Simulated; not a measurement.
# I_C (+1) in a 108-atom cell of SiC (P6_3mc)

Aim: the structure, spin and electronic states of I_C in SiC (P6_3mc) with charge +1. The model is a cell of 108 host atoms with 1 C taken out and 1 I put in.

Calculated with an electronic-structure code; plane-wave PAW DFT, r2SCAN; relaxation and single points of a defect supercell at fixed charge in a uniform background.

## (1) The structure

The cell holds 108 atoms: 54 Si, 53 C and 1 I. Its edges and angles: a = 9.236 Å, b = 9.236 Å, c = 15.108 Å, α = 90.0°, β = 90.0°, γ = 120.0°. It derives from SiC (space group P6_3mc). Nearest the centre at fractional (0.556, 0.444, 0.542): I59 at 0.00 Å, Si89 at 1.89 Å, Si53 at 1.89 Å, Si101 at 1.89 Å, Si51 at 1.89 Å, C23 at 3.08 Å, C47 at 3.08 Å, C11 at 3.08 Å. The cell carries charge +1.

Screening for the image-charge correction: ε∞ = (7.09, 7.09, 7.35), ε0 = (10.43, 10.43, 10.95), computed on the host (DFPT, PBEsol, on the r2SCAN cell), and a cell off the functional's own equilibrium shifts the ionic part.

The cell's shortest repeat is 9.2 Å.

The run is spin-polarised, with the moment locked to 2 μB.

## (2) Geometry, r2SCAN

Random displacements of about 0.05 Å break the site symmetry at the start, so that the relaxation can reach a distorted minimum if there is one. Forces are taken at one point at (¼, ¼, ¼). The cell holds 1 electron fewer than the neutral one, with a uniform background that keeps it neutral on the whole. The moment is locked at 2 μB to get this spin state; other moments, where tried, are runs of their own.

qp1_M2.relax/input.yaml

```yaml
crystal:
  lattice:
    - [9.23599493, 0.0, 0.0]
    - [-4.61799746, 7.99860624, 0.0]
    - [0.0, 0.0, 15.1078644]
  atoms:
    - { symbol: Si, position: [0.11111111, 0.22222222, 0.8329854] }
    - { symbol: Si, position: [0.22222222, 0.11111111, 0.3329854] }
    - { symbol: Si, position: [0.22222222, 0.11111111, 0.66650102] }
[... 1 atom line left out ...]
    - { symbol: Si, position: [0.0, 0.0, 0.49972248] }
[... 3 atom lines left out ...]
    - { symbol: C, position: [0.11111111, 0.22222222, 0.70799668] }
[... 1 atom line left out ...]
    - { symbol: C, position: [0.22222222, 0.11111111, 0.54152848] }
[... 2 atom lines left out ...]
    - { symbol: Si, position: [0.22222222, 0.44444444, 0.3329854] }
    - { symbol: Si, position: [0.22222222, 0.44444444, 0.66650102] }
[... 1 atom line left out ...]
    - { symbol: Si, position: [0.0, 0.33333333, 0.49972248] }
[... 5 atom lines left out ...]
    - { symbol: C, position: [0.22222222, 0.44444444, 0.54152848] }
[... 5 atom lines left out ...]
    - { symbol: Si, position: [0.0, 0.66666667, 0.49972248] }
[... 2 atom lines left out ...]
    - { symbol: C, position: [0.0, 0.66666667, 0.37436694] }
[... 4 atom lines left out ...]
    - { symbol: Si, position: [0.44444444, 0.22222222, 0.8329854] }
    - { symbol: Si, position: [0.55555556, 0.11111111, 0.3329854] }
    - { symbol: Si, position: [0.55555556, 0.11111111, 0.66650102] }
[... 1 atom line left out ...]
    - { symbol: Si, position: [0.33333333, 0.0, 0.49972248] }
[... 2 atom lines left out ...]
    - { symbol: C, position: [0.33333333, 0.0, 0.37436694] }
    - { symbol: C, position: [0.44444444, 0.22222222, 0.70799668] }
[... 1 atom line left out ...]
    - { symbol: C, position: [0.55555556, 0.11111111, 0.54152848] }
[... 1 atom line left out ...]
    - { symbol: Si, position: [0.44444444, 0.55555556, 0.8329854] }
    - { symbol: Si, position: [0.55555556, 0.44444444, 0.3329854] }
    - { symbol: Si, position: [0.55555556, 0.44444444, 0.66650102] }
[... 1 atom line left out ...]
    - { symbol: Si, position: [0.33333333, 0.33333333, 0.49972248] }
[... 2 atom lines left out ...]
    - { symbol: C, position: [0.33333333, 0.33333333, 0.37436694] }
    - { symbol: C, position: [0.44444444, 0.55555556, 0.70799668] }
[... 1 atom line left out ...]
    - { symbol: I, position: [0.55555556, 0.44444444, 0.54152848] }
[... 2 atom lines left out ...]
    - { symbol: Si, position: [0.55555556, 0.77777778, 0.3329854] }
    - { symbol: Si, position: [0.55555556, 0.77777778, 0.66650102] }
[... 1 atom line left out ...]
    - { symbol: Si, position: [0.33333333, 0.66666667, 0.49972248] }
[... 2 atom lines left out ...]
    - { symbol: C, position: [0.33333333, 0.66666667, 0.37436694] }
[... 2 atom lines left out ...]
    - { symbol: C, position: [0.55555556, 0.77777778, 0.54152848] }
[... 5 atom lines left out ...]
    - { symbol: Si, position: [0.66666667, 0.0, 0.49972248] }
[... 3 atom lines left out ...]
    - { symbol: C, position: [0.77777778, 0.22222222, 0.70799668] }
[... 3 atom lines left out ...]
    - { symbol: Si, position: [0.77777778, 0.55555556, 0.8329854] }
    - { symbol: Si, position: [0.88888889, 0.44444444, 0.3329854] }
    - { symbol: Si, position: [0.88888889, 0.44444444, 0.66650102] }
[... 1 atom line left out ...]
    - { symbol: Si, position: [0.66666667, 0.33333333, 0.49972248] }
[... 2 atom lines left out ...]
    - { symbol: C, position: [0.66666667, 0.33333333, 0.37436694] }
    - { symbol: C, position: [0.77777778, 0.55555556, 0.70799668] }
[... 1 atom line left out ...]
    - { symbol: C, position: [0.88888889, 0.44444444, 0.54152848] }
[... 2 atom lines left out ...]
    - { symbol: Si, position: [0.88888889, 0.77777778, 0.3329854] }
    - { symbol: Si, position: [0.88888889, 0.77777778, 0.66650102] }
[... 1 atom line left out ...]
    - { symbol: Si, position: [0.66666667, 0.66666667, 0.49972248] }
[... 2 atom lines left out ...]
    - { symbol: C, position: [0.66666667, 0.66666667, 0.37436694] }
    - { symbol: C, position: [0.77777778, 0.88888889, 0.70799668] }
[... 1 atom line left out ...]
    - { symbol: C, position: [0.88888889, 0.77777778, 0.54152848] }
    - { symbol: C, position: [0.77777778, 0.88888889, 0.04152848] }
  host:
    repeats: [3, 3, 1]
    atoms:
      - { symbol: Si, position: [0.33333333, 0.66666667, 0.8329854] }
      - { symbol: Si, position: [0.66666667, 0.33333333, 0.3329854] }
      # ... 10 more atoms of the perfect host
total_charge: 1
basis:
  ecutwfc: 500
  xc_grid: 2
hamiltonian:
  xc: r2scan
  pseudopotentials: { kind: paw, paw: { folder: soft_1 } }
kpoints:
  mp_grid: { grid: [1, 1, 1], shift: [0.25, 0.25, 0.25] }
magnetization:
  spin_polarized: true
  initial_magnetization: 2
  spin_locking: { lock_magnetization: hard }
scf:
  occupations: { method: fixed }
  max_iter: 60
output:
  forces: true
  charged_corrections:
    epsilon: [7.09, 7.09, 7.35]
    static_epsilon: [10.43, 10.43, 10.95]
    defect_position: [0.555556, 0.444444, 0.541528]
relax:
  f_tol: 0.02
  max_steps: 80
  random_displacement: { amplitude: 0.05, seed: 9516 }
checkpoint:
  write: "../qp1_M2.relax.run"
  compress: false
  write_wavefunctions: true
  write_every: 100000
```

Run with:

```
$ dft run input.yaml --threads 4 --pin off --max-ram 15073MiB --backend cpu --events-out ev --progress --plain --runs-dir out
```

Numbers of over 12 decimals in the logs are rounded to 6 here.

The log of the run:

```text
[... repeated set-up lines and file paths are left out, and long positions are rounded to six places ...]
Warning: This run holds its total moment fixed (magnetization.spin_locking.lock_magnetization: hard) and mixes its density by anderson or broyden (scf.mixing.algorithm, typed or taken by auto). [...]
Engine: dft, x86_64-unknown-linux-gnu
Pseudopotentials: kind: paw
Pseudopotential: Si, paw, valence charge 4, recommended cutoff 500 eV (meta_gga), soft_1/Si.paw
Pseudopotential: C, paw, valence charge 4, recommended cutoff 500 eV (meta_gga), soft_1/C.paw
Pseudopotential: I, paw, valence charge 17, recommended cutoff 500 eV (meta_gga), soft_1/I.paw
Functional definition: r2SCAN
  parameter k0 = 0.174
  parameter k1 = 0.065
  parameter a1 = 4.9479
  exchange = r2scan_x(k0 = k0, k1 = k1, a1 = a1)
  correlation = r2scan_c
Crystal: 108 atoms, lattice volume = 1116.095 Å³
Basis set: ecut = 500 eV, 28399 PW (Γ), exchange–correlation on 144×144×240 points (8 copies of the dense FFT grid, shifted against one another)
Bands: 331, of which v1, the nominal top of the filled ones, is band 222 counted from 1 (221 counted from 0)
Symmetry: 1 space group operations
k-points: 1
Non-local potential: Si, projectors of the file, l = 0: 2, l = 1: 2, l = 2: 1
Non-local potential: C, projectors of the file, l = 0: 2, l = 1: 2, l = 2: 1
Non-local potential: I, projectors of the file, l = 0: 2, l = 1: 2, l = 2: 2, l = 3: 1
PAW form: soft (Blöchl's): semilocal exchange-correlation on the pseudo side does not see the compensation charge
PAW frozen core: Si, regenerated for the run's functional (the file was generated under x = pbe(κ = 0.804, μ = 0.219515), c = pbe(β = 0.066725))
PAW frozen core: C, regenerated for the run's functional (the file was generated under x = pbe(κ = 0.804, μ = 0.219515), c = pbe(β = 0.066725))
PAW frozen core: I, regenerated for the run's functional (the file was generated under x = pbe(κ = 0.804, μ = 0.219515), c = pbe(β = 0.066725))
PAW one-centre angular grid: Si, 302 points (default); XC on 160 Gauss nodes
PAW one-centre angular grid: C, 302 points (default); XC on 219 of its mesh's 2255 points in the sphere
PAW one-centre angular grid: I, 590 points (default); XC on 160 Gauss nodes
Initial density: superposition of atomic densities (chi_scale 0.1, normalization cell, long waves kept (reshape's long-wave potential 0.41 eV rms))
Starting moments: Σ|m| = 2 μB on 108 of 108 sites
Initial wavefunctions: pseudopotential atomic-orbital guess
Functional: x = r2scan, c = r2scan; τ floored in thin density (d = 2e-4 eV/Å³)
SCF iter   1: F=—  HF=-55476.471048 eV  |F-HF|=—  |Δ(HF+E_count)|=         —  Δρ=7.37e-2 (↑7.27e-2 ↓7.37e-2)  dr2=3.47e2  dr2_τ=7.54e0  dr2_m=1.53e-2  M=2.000 μB ∫|m|=2.001 μB  β_m=1.20  ethr=3.10e-3  ⟨swp⟩=5.0  Hψ=2246  notcnv=0  defer=210
preconditioner: auto → Resta (q_TF=auto, 2.340 Å⁻¹)  ε∞=3.8  [insulator: Δε(μ)=0.362 eV  Ē_g=13.787 eV  n_scr=244 (ndim 8)  ℏωp=23.2 eV  f_vac=0.000  ε∞_Penn≈3.8]
spin=Collinear: Resta preconditioning applied to the charge; magnetization (m = ρ↑ − ρ↓) channel mixes plain (no charge-response kernel on spin).
SCF iter   2: F=—  HF=-55410.921447 eV  |F-HF|=—  |Δ(HF+E_count)|=    6.55e1  Δρ=4.26e-2 (↑4.22e-2 ↓4.26e-2)  dr2=1.05e2  dr2_τ=4.13e-1  dr2_m=5.00e-2  M=2.000 μB ∫|m|=2.278 μB  β_m=1.20  ethr=3.10e-3  ⟨swp⟩=5.0  Hψ=1144  notcnv=0  defer=213  κ⁻¹=1.0e0(r=1)
SCF iter   3: F=—  HF=-55391.460940 eV  |F-HF|=—  |Δ(HF+E_count)|=    1.95e1  Δρ=1.73e-2 (↑1.73e-2 ↓1.70e-2)  dr2=1.04e1  dr2_τ=3.80e-2  dr2_m=4.63e-2  M=2.000 μB ∫|m|=2.494 μB  β_m=1.20  ethr=3.10e-3  ⟨swp⟩=6.0  Hψ=1174  notcnv=0  defer=212  κ⁻¹=7.9e-2(r=2)
SCF iter   4: F=—  HF=-55392.286956 eV  |F-HF|=—  |Δ(HF+E_count)|=   8.26e-1  Δρ=1.11e-2 (↑1.10e-2 ↓1.11e-2)  dr2=3.57e0  dr2_τ=1.59e-2  dr2_m=6.73e-3  M=2.000 μB ∫|m|=2.170 μB  β_m=1.20  ethr=2.33e-3  ⟨swp⟩=3.5  Hψ=1030  notcnv=0  defer=214  κ⁻¹=5.3e-3(r=3)
SCF iter   5: F=—  HF=-55392.774689 eV  |F-HF|=—  |Δ(HF+E_count)|=   4.88e-1  Δρ=3.27e-3 (↑3.22e-3 ↓3.27e-3)  dr2=3.49e-1  dr2_τ=2.38e-3  dr2_m=1.64e-2  M=2.000 μB ∫|m|=2.168 μB  β_m=1.20  ethr=8.04e-4  ⟨swp⟩=4.5  Hψ=920  notcnv=0  defer=214  κ⁻¹=1.2e-3(r=4)
SCF iter   6: F=—  HF=-55392.858596 eV  |F-HF|=—  |Δ(HF+E_count)|=   8.39e-2  Δρ=1.46e-3 (↑1.46e-3 ↓1.42e-3)  dr2=9.13e-2  dr2_τ=4.45e-4  dr2_m=4.08e-4  M=2.000 μB ∫|m|=2.130 μB  β_m=1.20  ethr=7.86e-5  ⟨swp⟩=4.0  Hψ=938  notcnv=0  defer=214  κ⁻¹=3.5e-4(r=5)
SCF iter   7: F=—  HF=-55392.865087 eV  |F-HF|=—  |Δ(HF+E_count)|=   6.49e-3  Δρ=5.45e-4 (↑5.34e-4 ↓5.45e-4)  dr2=8.73e-3  dr2_τ=9.62e-5  dr2_m=2.05e-4  M=2.000 μB ∫|m|=2.139 μB  β_m=1.20  ethr=2.06e-5  ⟨swp⟩=5.5  Hψ=921  notcnv=0  defer=214  κ⁻¹=6.4e-5(r=6)
SCF iter   8: F=—  HF=-55392.867342 eV  |F-HF|=—  |Δ(HF+E_count)|=   2.25e-3  Δρ=3.49e-4 (↑3.49e-4 ↓3.41e-4)  dr2=3.05e-3  dr2_τ=2.14e-5  dr2_m=1.31e-5  M=2.000 μB ∫|m|=2.126 μB  β_m=1.20  ethr=1.97e-6  ⟨swp⟩=3.0  Hψ=1107  notcnv=0  defer=214  κ⁻¹=4.1e-6(r=7)
SCF iter   9: F=—  HF=-55392.868246 eV  |F-HF|=—  |Δ(HF+E_count)|=   9.04e-4  Δρ=1.34e-4 (↑1.25e-4 ↓1.34e-4)  dr2=3.90e-4  dr2_τ=3.33e-6  dr2_m=1.06e-5  M=2.000 μB ∫|m|=2.126 μB  β_m=1.20  ethr=6.86e-7  ⟨swp⟩=3.5  Hψ=899  notcnv=0  defer=214  κ⁻¹=1.2e-6(r=8)
SCF iter  10: F=—  HF=-55392.868531 eV  |F-HF|=—  |Δ(HF+E_count)|=   2.84e-4  Δρ=3.54e-5 (↑3.48e-5 ↓3.54e-5)  dr2=4.41e-5  dr2_τ=2.97e-7  dr2_m=2.04e-6  M=2.000 μB ∫|m|=2.126 μB  β_m=1.20  ethr=8.79e-8  ⟨swp⟩=3.0  Hψ=1023  notcnv=0  defer=214  κ⁻¹=5.6e-7(r=8)
SCF iter  11: F=—  HF=-55392.868544 eV  |F-HF|=—  |Δ(HF+E_count)|=   1.35e-5  Δρ=1.84e-5 (↑1.84e-5 ↓1.79e-5)  dr2=1.32e-5  dr2_τ=5.14e-8  dr2_m=1.25e-7  M=2.000 μB ∫|m|=2.126 μB  β_m=1.20  ethr=2.25e-9  ⟨swp⟩=5.5  Hψ=2152  notcnv=0  κ⁻¹=2.0e-6(r=8)
SCF iter  12: F=—  HF=-55392.868545 eV  |F-HF|=—  |Δ(HF+E_count)|=   5.44e-7  Δρ=8.71e-6 (↑8.23e-6 ↓8.71e-6)  dr2=2.36e-6  dr2_τ=1.50e-8  dr2_m=7.25e-8  M=2.000 μB ∫|m|=2.126 μB  β_m=1.20  ethr=2.25e-9  ⟨swp⟩=4.5  Hψ=1987  notcnv=0  κ⁻¹=7.2e-7(r=8)
SCF iter  13: F=-55392.868545 eV  HF=-55392.868545 eV  |F-HF|=4.67e-8  |Δ(HF+E_count)|=   2.77e-7  Δρ=5.13e-6 (↑5.13e-6 ↓5.01e-6)  dr2=9.70e-7  dr2_τ=4.22e-9  dr2_m=7.28e-9  M=2.000 μB ∫|m|=2.126 μB  ethr=5.31e-10  ⟨swp⟩=4.0  Hψ=1462  notcnv=0
SCF 1 converged in 13 iterations: F = -55392.868545 eV  dr2 = 9.70e-7
  greatest PAW one-centre occupation: 1.000 electrons in one spin orbital (limit 2), on the I atom at site 58 (counted from 0), in its partial waves of l = 2
[...]
relax step  14: F+E_penalty+E_count = -55413.49518833 eV  Δ(F+E_penalty+E_count) = -7.939e-4 eV  max|allowed force component| = 7.664e-2 eV/Å  Δτ_max = 0.0154 Å  (8 SCF iters, dr2 threshold 3.13e-6 eV, accepted)
relax step  15: F+E_penalty+E_count = -55413.49561340 eV  Δ(F+E_penalty+E_count) = -4.251e-4 eV  max|allowed force component| = 1.657e-2 eV/Å  Δτ_max = 0.0062 Å  (6 SCF iters, dr2 threshold 2.38e-6 eV, accepted)
iter 1 solved again at ethr=8.58e-11 eV; its pass at ethr=3.10e-3 eV (dr2=3.81e-7 eV) is discarded
SCF iter   1: F=—  HF=-55413.495613 eV  |F-HF|=—  |Δ(HF+E_count)|=         —  Δρ=3.48e-6 (↑3.48e-6 ↓3.48e-6)  dr2=3.81e-7  dr2_τ=1.54e-9  dr2_m=8.77e-9  M=2.000 μB ∫|m|=2.173 μB  β_m=1.20  ethr=8.58e-11  ⟨swp⟩=1.0  Hψ=1490  notcnv=0  defer=214
SCF iter   2: F=—  HF=-55413.495613 eV  |F-HF|=—  |Δ(HF+E_count)|=   8.36e-8  Δρ=2.53e-6 (↑2.53e-6 ↓2.51e-6)  dr2=2.15e-7  dr2_τ=6.76e-10  dr2_m=9.51e-10  M=2.000 μB ∫|m|=2.173 μB  β_m=1.20  ethr=8.58e-11  ⟨swp⟩=2.0  Hψ=732  notcnv=0  defer=214  κ⁻¹=1.0e0(r=1)
SCF iter   3: F=—  HF=-55413.495613 eV  |F-HF|=—  |Δ(HF+E_count)|=   6.18e-8  Δρ=9.85e-7 (↑8.86e-7 ↓9.85e-7)  dr2=3.13e-8  dr2_τ=1.72e-10  dr2_m=9.83e-10  M=2.000 μB ∫|m|=2.173 μB  β_m=1.20  ethr=2.25e-11  ⟨swp⟩=2.5  Hψ=2004  notcnv=0  κ⁻¹=6.2e-2(r=2)
SCF iter   4: F=-55413.495613 eV  HF=-55413.495613 eV  |F-HF|=1.08e-9  |Δ(HF+E_count)|=   1.68e-8  Δρ=4.87e-7 (↑4.61e-7 ↓4.87e-7)  dr2=1.06e-8  dr2_τ=3.08e-11  dr2_m=2.27e-10  M=2.000 μB ∫|m|=2.173 μB  ethr=7.05e-12  ⟨swp⟩=3.5  Hψ=1459  notcnv=0
SCF 16 converged in 4 iterations: F = -55413.495613 eV  dr2 = 1.06e-8
relax step  16: F+E_penalty+E_count = -55413.49561350 eV  Δ(F+E_penalty+E_count) = -9.476e-8 eV  max|allowed force component| = 1.650e-2 eV/Å  Δτ_max = 0.0000 Å  (4 SCF iters, accepted)
NSCF: frozen V_eff on 1 k-points
the band table was solved once a step of the walk had ended and its energy, with any forces and stress, was formed, with the checks that follow a solve (3476 applications of the Hamiltonian). They found nothing against the state; [...]
iter 1 solved again at ethr=2.40e-12 eV; its pass at ethr=3.10e-3 eV (dr2=1.07e-8 eV) is discarded
SCF iter   1: F=—  HF=-55413.495613 eV  |F-HF|=—  |Δ(HF+E_count)|=         —  Δρ=4.87e-7 (↑4.61e-7 ↓4.87e-7)  dr2=1.06e-8  dr2_τ=3.09e-11  dr2_m=2.29e-10  M=2.000 μB ∫|m|=2.173 μB  β_m=1.20  ethr=2.40e-12  ⟨swp⟩=2.0  Hψ=2271  notcnv=0
SCF iter   2: F=-55413.495613 eV  HF=-55413.495613 eV  |F-HF|=9.31e-10  |Δ(HF+E_count)|=   2.25e-9  Δρ=3.45e-7 (↑3.40e-7 ↓3.45e-7)  dr2=5.68e-9  dr2_τ=1.51e-11  dr2_m=1.71e-11  M=2.000 μB ∫|m|=2.173 μB  ethr=2.39e-12  ⟨swp⟩=2.5  Hψ=1116  notcnv=0
SCF 17 converged in 2 iterations: F = -55413.495613 eV  dr2 = 5.68e-9
NSCF: frozen V_eff on 1 k-points
the band table was solved once a step of the walk had ended and its energy, with any forces and stress, was formed, with the checks that follow a solve (2152 applications of the Hamiltonian). They found nothing against the state; [...]
SCF converged after 2 iterations
Stability not checked: this state was not tested for a lower state beside it, because the mixer in use, unlike msr1, does not test its closes by its own steps (another_mixer; see scf.mixing.algorithm and scf.lower_state_search)
Magnetization: 2.0000 μB (223.0000 up, 221.0000 down)
Absolute magnetization: 2.1780 μB (∫|ρ↑−ρ↓|, with the PAW one-centre terms)
Spin contamination: 0.0111 ħ² per cell (⟨S²⟩ above its minimum at these occupations)
Per-site moments (μB) at R_I (Å): [(0.000941784, 0.774450), (0.00316788, 0.767889), (0.00462629, 0.772702), [... 105 left out ...]
Free energy (F): -55413.495613 eV
Harris-Foulkes:  -55413.495613 eV  (|F-HF|=9.31e-10)
Internal energy: -55413.495613 eV  (E = F + TS)
E sigma→0 (E₀):  -55413.495613 eV
Fermi energy:    11.764921 (↑ 11.764921, ↓ 9.428891) eV
--- Per-component energies (eV) ---
  E_band       = 1111.114748
  E_kinetic    = 7305.135656
  E_local      = -7282.818880  (includes V_loc(G=0)·N_el)
  E_nonlocal   = 2477.131326
  E_hartree    = 2787.489496
  E_xc         = -5536.296594
  E_vxc        = -6422.904159  (∫ρ·V_xc dr)
  E_paw        = -38180.004747  (= ΣΔE_a)
  E_vpaw       = -840.089056  (= ΣTr[D̂ρ^β])
  E_aug_tail   = 0.000145  (compensation charges beyond the density's cutoff)
  E_vtau       = 299.680659  (kinetic-family band-sum trace: ∫τ·v_τ [+ j·A + Jᵃ·Aᵃ] dr)
  E_ewald      = -16978.764704
  E_core_change = -5.367313  (= ΣΔE_core)
  E_smearing   = -0.000000  (= −TS)
  E_closure    = 0.000000  (closes the sum)
  E_deformation_potential = 18.384194  (in the stress; not in F)
  Σ components = -55413.495613   (vs F -55413.495613, Δ=0.00e0)
--- Forces (eV/Å), atoms counted from 1 ---
  atom   1  Si     0.00099432    -0.00005787     0.00045318
  atom   2  Si     0.00071439     0.00213808     0.00462148
  [... 8 atoms left out ...]
  atom  11  C      0.00828699    -0.00014499     0.00035417
  [... 11 atoms left out ...]
  atom  23  C      0.00138772     0.00396960     0.00643108
  [... 23 atoms left out ...]
  atom  47  C     -0.00297556     0.00574495    -0.00175962
  [... 3 atoms left out ...]
  atom  51  Si     0.00753938    -0.00218639     0.00107470
  [... 1 atom left out ...]
  atom  53  Si    -0.00153697    -0.00582957    -0.00642986
  [... 5 atoms left out ...]
  atom  59  I      0.01225882    -0.01231521    -0.00290667
  [... 11 atoms left out ...]
  atom  71  C      0.00390185     0.00571510    -0.00457837
  [... 17 atoms left out ...]
  atom  89  Si    -0.00118639    -0.00049914     0.00232539
  [... 11 atoms left out ...]
  atom 101  Si     0.00986542     0.00103646    -0.00318987
  [... 5 atoms left out ...]
  atom 107  C     -0.00367697    -0.00106108    -0.00310271
  [... 1 atom left out ...]
  max |Σ_I F_I| component: 1.39e-2 eV/Å
--- Charged-cell corrections in eV (Makov–Payne, q = +1.000 e, ε = [10.430, 10.430, 10.950]) ---
  F (periodic)     = -55413.495613  (uncorrected; the corrections below are reported, never added to it)
  E_corr1          = +0.166523  (monopole, q²α_M/2ε̄L, of the cell on which ε is isotropic)
  F Makov-Payne    = -55413.329091  (F + E_corr1; no measured alignment; for a localised charge, not one spread in a band: unchecked)
  no potential alignment in this run, which stands beside a crystal: run the host's input off dft write-host-input, and read the two finished runs by dft place-levels (neither reads a slab, a wire or a sheet, whose cell leaves a vacuum)
--- Band table (eV) ---
  k-point 0 ↑: bands = ["-37.5158", "-37.5045", "-37.4559", "-37.4516", [... 323 left out ...] "18.4146", "18.4540", "18.4922", "18.5058"]
  k-point 0 ↓: bands = ["-37.5075", "-37.4965", "-37.4425", "-37.4385", [... 323 left out ...] "18.4527", "18.4876", "18.5152", "18.5293"]
--- Relaxed structure (16 steps of the walk, 13 accepted, 0 SCFs on fresh bases) ---
  F+E_penalty+E_count = -55413.49561350 eV   max|allowed force component| = 1.650e-2 eV/Å
  atoms:
    - { symbol: Si, position: [0.110997, 0.221635, 0.834185] }
    - { symbol: Si, position: [0.219469, 0.109088, 0.329432] }
    [... 8 atoms left out ...]
    - { symbol: C, position: [0.218998, 0.104333, 0.544211] }
    [... 11 atoms left out ...]
    - { symbol: C, position: [0.217759, 0.447733, 0.543616] }
    [... 23 atoms left out ...]
    - { symbol: C, position: [0.549976, 0.104470, 0.544220] }
    [... 3 atoms left out ...]
    - { symbol: Si, position: [0.555629, 0.444704, 0.699240] }
    [... 1 atom left out ...]
    - { symbol: Si, position: [0.256456, 0.296088, 0.486032] }
    [... 5 atoms left out ...]
    - { symbol: I, position: [0.549081, 0.435081, 0.540575] }
    [... 11 atoms left out ...]
    - { symbol: C, position: [0.554800, 0.782211, 0.542084] }
    [... 17 atoms left out ...]
    - { symbol: Si, position: [0.705360, 0.295319, 0.485335] }
    [... 11 atoms left out ...]
    - { symbol: Si, position: [0.692930, 0.719507, 0.490080] }
    [... 5 atoms left out ...]
    - { symbol: C, position: [0.894081, 0.782188, 0.542640] }
    [... 1 atom left out ...]
```

Wall time 7.9 min (4 threads of Intel Xeon 6975P-C (Granite Rapids), shared host); peak memory 5.5 GiB; 31 min of CPU time.

(Continued in part 2 of 2.)

[Logs are printed without paths, hosts, clocks, repeated set-up lines and the standing remarks that a program may print on its own settings, such as how far it seeks lower states.]

[Hosts, paths, dates, database ids (printed as entryN), source tags and the programs' standing remarks are cut or masked in the printed files.]

[A defect's name tells the site on which it was built; relaxed atoms can leave that site.]

[For some hosts the program warned that the k-mesh of the response run may be too coarse for force constants and the static dielectric constant; such warnings are not shown here.]
